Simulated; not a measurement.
# The vacancy V_O in ZnO (P6_3mc) at charge 0, part 2 of 2

Aim: the structure, spin and electronic states of V_O in ZnO (P6_3mc) with charge 0. The model is a cell of 72 host atoms with 1 O taken out.

Plane-wave PAW DFT, r2SCAN; relaxation and single points of a defect supercell.

So far: Set-up; Relaxing the atoms, r2SCAN.

### 3. Single point

Level of this step: plane-wave PAW DFT, r2SCAN; single point of a neutral defect supercell on the structure relaxed with r2SCAN; PAW set soft_1.

The relaxed structure is kept and the sampling changed to a 2×2×2 shifted mesh. This run also reports how far each state near the gap is spread.

The sampling is now a 2×2×2 shifted mesh.

Input file q0.point/input.yaml:

```yaml
crystal:
  checkpoint: "../q0.relax.run"
  host: checkpoint
basis:
  ecutwfc: 500
  xc_grid: 2
hamiltonian:
  xc: r2scan
  pseudopotentials: { kind: paw, paw: { folder: soft_1 } }
kpoints:
  mp_grid: { grid: [2, 2, 2], shift: [0.5, 0.5, 0.5] }
scf:
  occupations: { method: fermi_dirac, width: 0.01 }
  max_iter: 60
output:
  forces: true
  eigenvalues: true
  charged_corrections:
    epsilon: [5.3, 5.3, 5.34]
    static_epsilon: [10.07, 10.07, 10.93]
    defect_position: [0.555556, 0.444444, 0.439946]
  eigenstates: { localisation: true }
  populations: true
  band_densities: [{ bands: [v1, v1] }, { bands: [c1, c1] }]
  write_density: true
  write_potential: true
  volumetric_format: npy
checkpoint:
  read: "../q0.relax.run"
  write: "../q0.point.run"
  compress: false
  write_wavefunctions: false
  write_every: 100000
```

On the command line:

```
dft run input.yaml --threads 4 --pin off --max-ram 15073MiB --backend cpu --events-out ev --progress --plain --runs-dir out
```

Numbers of over 12 decimals in the logs are rounded to 6 here.

Log:

```text
[...]
crystal.checkpoint: the structure is that of <dir>, a `relax` run, at its step 5: its result, under r2scan at a charge of 0 e; 71 atoms read, 0 with a starting moment; crystal.structure_sha256 for this input is
[...]
Crystal: 71 atoms, lattice volume = 850.248 Å³
Basis set: ecut = 500 eV, 21561 PW (Γ), exchange–correlation on 144×144×160 points (8 copies of the dense FFT grid, shifted against one another)
Bands: 392, of which v1, the nominal top of the filled ones, is band 321 counted from 1 (320 counted from 0)
Symmetry: 1 space group operations
[...]
k-points: 4 of 8 (time reversal used)
[...]
Stability of the state it starts from, as read at its close in the unpolarized treatment: not read negative (Ritz values of 1 − χ₀K, real part plus size of imaginary part, from 0.98 to 1.3, by its mixing steps under no symmetry)
[...]
SCF iter   8: F=-139647.467637 eV  HF=-139647.467637 eV  |F-HF|=5.30e-9  |Δ(HF+E_count)|=   3.63e-8  Δρ=1.54e-6  dr2=2.36e-8  dr2_τ=1.20e-9  ethr=1.56e-11  ⟨swp⟩=11.0  Hψ=10145  notcnv=0
SCF 1 converged in 8 iterations: F = -139647.467637 eV  dr2 = 2.36e-8
[...]
SCF converged after 8 iterations
Free energy (F): -139647.467637 eV
[...]
Internal energy: -139647.467637 eV  (E = F + TS)
E sigma→0 (E₀):  -139647.467637 eV
Fermi energy:    7.989465 eV
[...]
--- Forces (eV/Å), atoms counted from 1 ---
  atom   1  Zn    -0.01143875     0.00079175    -0.02584792
  atom   2  Zn     0.00968530    -0.00391000     0.00134313
  [... 25 atoms left out ...]
  atom  28  O     -0.00636167    -0.00005590     0.01506425
  [... 1 atom left out ...]
  atom  30  Zn     0.00252479    -0.05381114     0.01663762
  [... 1 atom left out ...]
  atom  32  O      0.00581815     0.00081718    -0.02941508
  atom  33  Zn    -0.00267548     0.00123700    -0.05442841
  [... 1 atom left out ...]
  atom  35  O      0.01340008    -0.01811566     0.02687290
  [... 1 atom left out ...]
  atom  37  Zn    -0.04135450     0.03190180     0.03313764
  [... 1 atom left out ...]
  atom  39  O      0.02337659    -0.00817098    -0.03450121
  [... 19 atoms left out ...]
  atom  59  O     -0.00791267     0.00764151     0.00843624
  [... 1 atom left out ...]
  atom  61  Zn     0.04698672     0.02749546     0.01669213
  [... 1 atom left out ...]
  atom  63  O      0.00081683    -0.00741977    -0.03621961
  [... 8 atoms left out ...]
  max |Σ_I F_I| component: 1.74e-2 eV/Å
--- Band table (eV) ---
[...]
[... further k-points left out ...]
--- Löwdin populations: 71 sites ---
  site symbol       q [e]
     0     Zn     10.5224
     1     Zn     10.5207
  [... 25 atoms left out ...]
    27      O      7.3186
  [... 1 atom left out ...]
    29     Zn     10.7615
  [... 1 atom left out ...]
    31      O      7.3185
    32     Zn     10.7789
  [... 1 atom left out ...]
    34      O      7.3187
  [... 1 atom left out ...]
    36     Zn     10.7616
  [... 1 atom left out ...]
    38      O      7.3185
  [... 19 atoms left out ...]
    58      O      7.3187
  [... 1 atom left out ...]
    60     Zn     10.7612
  [... 1 atom left out ...]
    62      O      7.3185
  [... 8 atoms left out ...]
  spilling = 0.009649 (of n_electrons = 642.000000)
--- Band densities, each state counted as filled ---
  window                                       electrons  max residual (eV)  cut levels
  bands: [v1, v1]                               2.000000             1.2e-9           0
  bands: [c1, c1]                               2.000000             1.1e-4           0
```

It took 2.7 min on 4 threads of Arm Neoverse V2, shared host; peak memory 7.3 GiB; 11 min of CPU time.

The column dr2 measures how far the density is from self-consistency, as an energy; F and HF (Harris–Foulkes) agree once it is small.

Under r2SCAN at a 2×2×2 shifted mesh the largest force component on this structure is 0.05 eV/Å.

From eigenstates.tsv, first k-point; energies on the run's zero. The participation number counts the atoms that a state is spread over, of 71; bands count from 0.

```csv
spin,band,energy (eV),occupation,participation,largest share on,share
both,315,6.356,2.00,54.5,O46,0.04
both,316,6.378,2.00,52.1,O16,0.03
both,317,6.401,2.00,50.3,O38,0.04
both,318,6.510,2.00,56.0,O50,0.03
both,319,6.588,2.00,55.0,O23,0.03
both,320,6.942,2.00,18.2,Zn33,0.10
both,321,9.426,0.00,64.4,Zn61,0.04
both,322,10.058,0.00,46.3,Zn37,0.07
both,323,10.113,0.00,43.5,Zn30,0.06
both,324,10.751,0.00,51.5,Zn61,0.04
both,325,10.910,0.00,37.5,Zn33,0.08
```

Under r2SCAN at the first k-point of a 2×2×2 shifted mesh, the highest filled state is spread over 18 of 71 atoms, and the lowest empty one, 2.48 eV above it, is spread over 64 of 71 atoms.

Valence electrons by atom (Löwdin), nearest atoms first, with the excess over far atoms of the same element, which can also hold differences between inequivalent host sites (the log counts sites from 0):

```csv
atom,distance from the centre (Å),electrons,excess
Zn33,1.71,10.779,0.259
Zn61,1.76,10.761,0.241
Zn30,1.76,10.762,0.241
Zn37,1.77,10.762,0.241
O59,3.13,7.319,0.003
O28,3.13,7.319,0.003
O35,3.13,7.319,0.004
O32,3.14,7.319,0.003
```

Smooth density of the highest filled band in the ac plane at fractional y = 0.444, through the centre, with atoms of Zn and O within 0.45 Å of it.

Values in units of 1e-2 Å⁻³, 13 rows by 16 columns, each cell a mean:
```
0.0 0.0 0.2 1.5 0.9 0.1 0.0 0.0 1.2 1.5 0.1 0.0 0.0 0.7 1.7 0.3
0.0 0.0 0.1 0.6 0.3 0.0 0.0 0.0 0.7 0.8 0.1 0.0 0.0 0.2 0.7 0.2
0.0 0.0 0.0 0.6 0.3 0.0 0.0 0.0 0.3 0.4 0.0 0.0 0.0 0.2 0.7 0.1
0.0 0.0 0.1 1.4 0.5 0.0 0.1 0.1 0.5 0.6 0.1 0.1 0.0 0.3 1.5 0.1
0.0 0.0 0.0 0.0 0.0 0.0 0.1 0.1 0.1 0.1 0.1 0.1 0.0 0.0 0.0 0.0
0.0 0.1 0.0 0.0 0.0 0.0 0.5 1.2 1.8 1.9 1.3 0.6 0.1 0.0 0.0 0.0
0.2 0.2 1.1 2.2 2.2 0.3 1.5 3.5 5.6 5.7 3.8 1.7 0.3 2.0 2.0 1.3
0.2 0.2 1.7 4.4 4.4 0.3 1.4 4.1 6.4 6.5 4.4 1.7 0.3 3.9 4.4 2.1
0.0 0.0 0.1 0.1 0.1 0.0 0.5 2.1 3.5 3.8 2.2 0.6 0.0 0.1 0.1 0.1
0.0 0.0 0.1 1.0 0.4 0.0 0.1 0.3 4.5 5.7 0.3 0.1 0.0 0.2 1.1 0.1
0.0 0.0 0.0 0.1 0.1 0.0 0.1 0.1 0.5 0.5 0.1 0.1 0.0 0.1 0.1 0.0
0.0 0.0 0.0 0.0 0.0 0.1 0.1 0.0 0.0 0.0 0.0 0.1 0.1 0.0 0.0 0.0
0.0 0.0 0.0 0.2 0.1 0.0 0.1 0.0 0.2 0.3 0.0 0.1 0.0 0.1 0.2 0.1
```
Columns run along a (9.7 Å), rows up along c (10.4 Å). Atoms in or near the plane, at fractional coordinates: Zn at (0.22, 0.25), O at (0.23, 0.44), Zn at (0.22, 0.75), O at (0.22, 0.94), Zn at (0.56, 0.28), Zn at (0.56, 0.75), O at (0.56, 0.94), Zn at (0.89, 0.25), O at (0.89, 0.44), Zn at (0.89, 0.75), O at (0.89, 0.94).

Smooth density of the lowest empty band in the ac plane at fractional y = 0.444, through the centre, with atoms of Zn and O within 0.45 Å of it.

Values in units of 1e-2 Å⁻³, 13 rows by 16 columns, each cell a mean:
```
0.2 0.2 0.3 2.2 0.8 0.1 0.2 0.1 1.4 1.6 0.2 0.2 0.1 0.6 2.3 0.4
0.2 0.2 0.1 0.3 0.2 0.1 0.2 0.1 0.3 0.3 0.1 0.2 0.1 0.2 0.4 0.1
0.2 0.2 0.3 0.2 0.2 0.2 0.2 0.2 0.2 0.2 0.2 0.2 0.2 0.2 0.2 0.2
0.1 0.1 0.2 0.3 0.1 0.1 0.1 0.1 0.2 0.2 0.1 0.1 0.1 0.1 0.3 0.1
0.1 0.1 0.2 0.2 0.1 0.1 0.1 0.1 0.1 0.1 0.1 0.1 0.1 0.2 0.2 0.2
0.2 0.2 0.1 0.1 0.1 0.1 0.2 0.2 0.3 0.3 0.3 0.2 0.1 0.1 0.1 0.1
0.2 0.2 0.2 1.2 0.4 0.1 0.3 0.5 0.6 0.6 0.6 0.4 0.1 0.2 1.2 0.2
0.1 0.1 0.3 2.1 0.6 0.1 0.3 0.5 0.7 0.7 0.6 0.3 0.1 0.4 2.2 0.4
0.2 0.2 0.2 0.1 0.1 0.1 0.2 0.3 0.5 0.5 0.4 0.2 0.1 0.1 0.1 0.1
0.2 0.2 0.2 0.4 0.2 0.1 0.1 0.1 0.6 0.7 0.1 0.1 0.1 0.1 0.4 0.2
0.1 0.1 0.2 0.2 0.2 0.1 0.1 0.1 0.2 0.2 0.1 0.1 0.1 0.2 0.2 0.2
0.2 0.2 0.2 0.2 0.2 0.1 0.1 0.1 0.1 0.1 0.1 0.1 0.2 0.2 0.2 0.2
0.3 0.3 0.1 0.1 0.1 0.2 0.3 0.1 0.1 0.1 0.1 0.3 0.2 0.1 0.1 0.1
```
Columns run along a (9.7 Å), rows up along c (10.4 Å). Atoms in or near the plane, at fractional coordinates: Zn at (0.22, 0.25), O at (0.23, 0.44), Zn at (0.22, 0.75), O at (0.22, 0.94), Zn at (0.56, 0.28), Zn at (0.56, 0.75), O at (0.56, 0.94), Zn at (0.89, 0.25), O at (0.89, 0.44), Zn at (0.89, 0.75), O at (0.89, 0.94).

Valence density in the ac plane at fractional y = 0.444, through the centre, with atoms of Zn and O within 0.45 Å of it. It is the smooth field of the valence electrons, not physical close to the nuclei.

Ten steps, logarithmic in the rise over the least value, from '0' (0 e/Å³) to '9' (30 e/Å³), each cell a mean:
```
111135642111135642111135642
000136652100146652100146652
000024431000024431000024431
000012210000012210000012210
000024531000024531000024531
000138972100148962100148962
111137862111137852111137852
111112321111112321111112321
000000000011000000011000000
000000000000000000000000000
000000000001000000010000000
111112321111100001111123321
111135652111100001111135642
000136653101000000010146652
000024431000001100000124431
000012210000013321000012210
000025531000137852000025531
100148972101148962100148972
111137852111124531111137852
111112221111101100111112221
000000000000000000000000000
000000000000000000000000000
000000000000000000000000000
111112321111112321111112321
```
Columns run along a (9.7 Å), rows up along c (10.4 Å). Atoms in or near the plane, at fractional coordinates: Zn at (0.22, 0.25), O at (0.23, 0.44), Zn at (0.22, 0.75), O at (0.22, 0.94), Zn at (0.56, 0.28), Zn at (0.56, 0.75), O at (0.56, 0.94), Zn at (0.89, 0.25), O at (0.89, 0.44), Zn at (0.89, 0.75), O at (0.89, 0.94).

From the caveats of place-levels on the r2SCAN run of this state at a 2×2×2 shifted mesh, each cut to its opening words:

- charge 0: its displacements don't fall off away from the defect: farther atoms stand 0.015 Å off the host's places

### 4. Outcome

```json
{
  "charge": "0",
  "total moment": "none, the run has no spin polarisation",
  "energy gained in the first finished relaxation of this state as set up": "1.38 eV, from the randomly displaced start",
  "largest displacement from the ideal sites": "0.26 Å",
  "atoms nearest to the centre": "Zn 1.71, Zn 1.76, Zn 1.76, Zn 1.77, O 3.13, O 3.13, O 3.13, O 3.14, O 3.15, O 3.15 Å",
  "highest filled state at the first k-point": "spread over 18 of 71 atoms",
  "lowest empty state at the first k-point": "2.48 eV above it, spread over 64 of 71 atoms"
}
```

In words: At charge 0 the cell relaxes by 1.38 eV from its start (a figure that depends in part on that start) in its first finished relaxation; after the last one (r2SCAN) atoms stand up to 0.26 Å from the ideal sites; at the first k-point the highest filled state is spread over 18 of 71 atoms and the lowest empty one lies 2.48 eV above it. place-levels (r2SCAN) holds charge 0 at 0 μB, and puts (+1/0) at 0.45 eV (no change of the lowest state) and (0/−1) at 1.27 eV (with band filling) above the valence top, with a gap of 1.23 eV. The energy fell by 1.377 eV from the randomly displaced start; against the sites as typed, Zn33 ends farthest off, by 0.26 Å, once the mean shift is taken out. Keep in mind: r2SCAN makes the gap too small and tends to spread out bound carriers.

[Logs are printed without paths, hosts, clocks, repeated set-up lines and the standing remarks that a program may print on its own settings, such as how far it seeks lower states.]

[Hosts, paths, dates, database ids (printed as entryN), source tags and the programs' standing remarks are cut or masked in the printed files.]

[A defect's name tells the site on which it was built; relaxed atoms can leave that site.]

[For some hosts the program warned that the k-mesh of the response run may be too coarse for force constants and the static dielectric constant; such warnings are not shown here.]
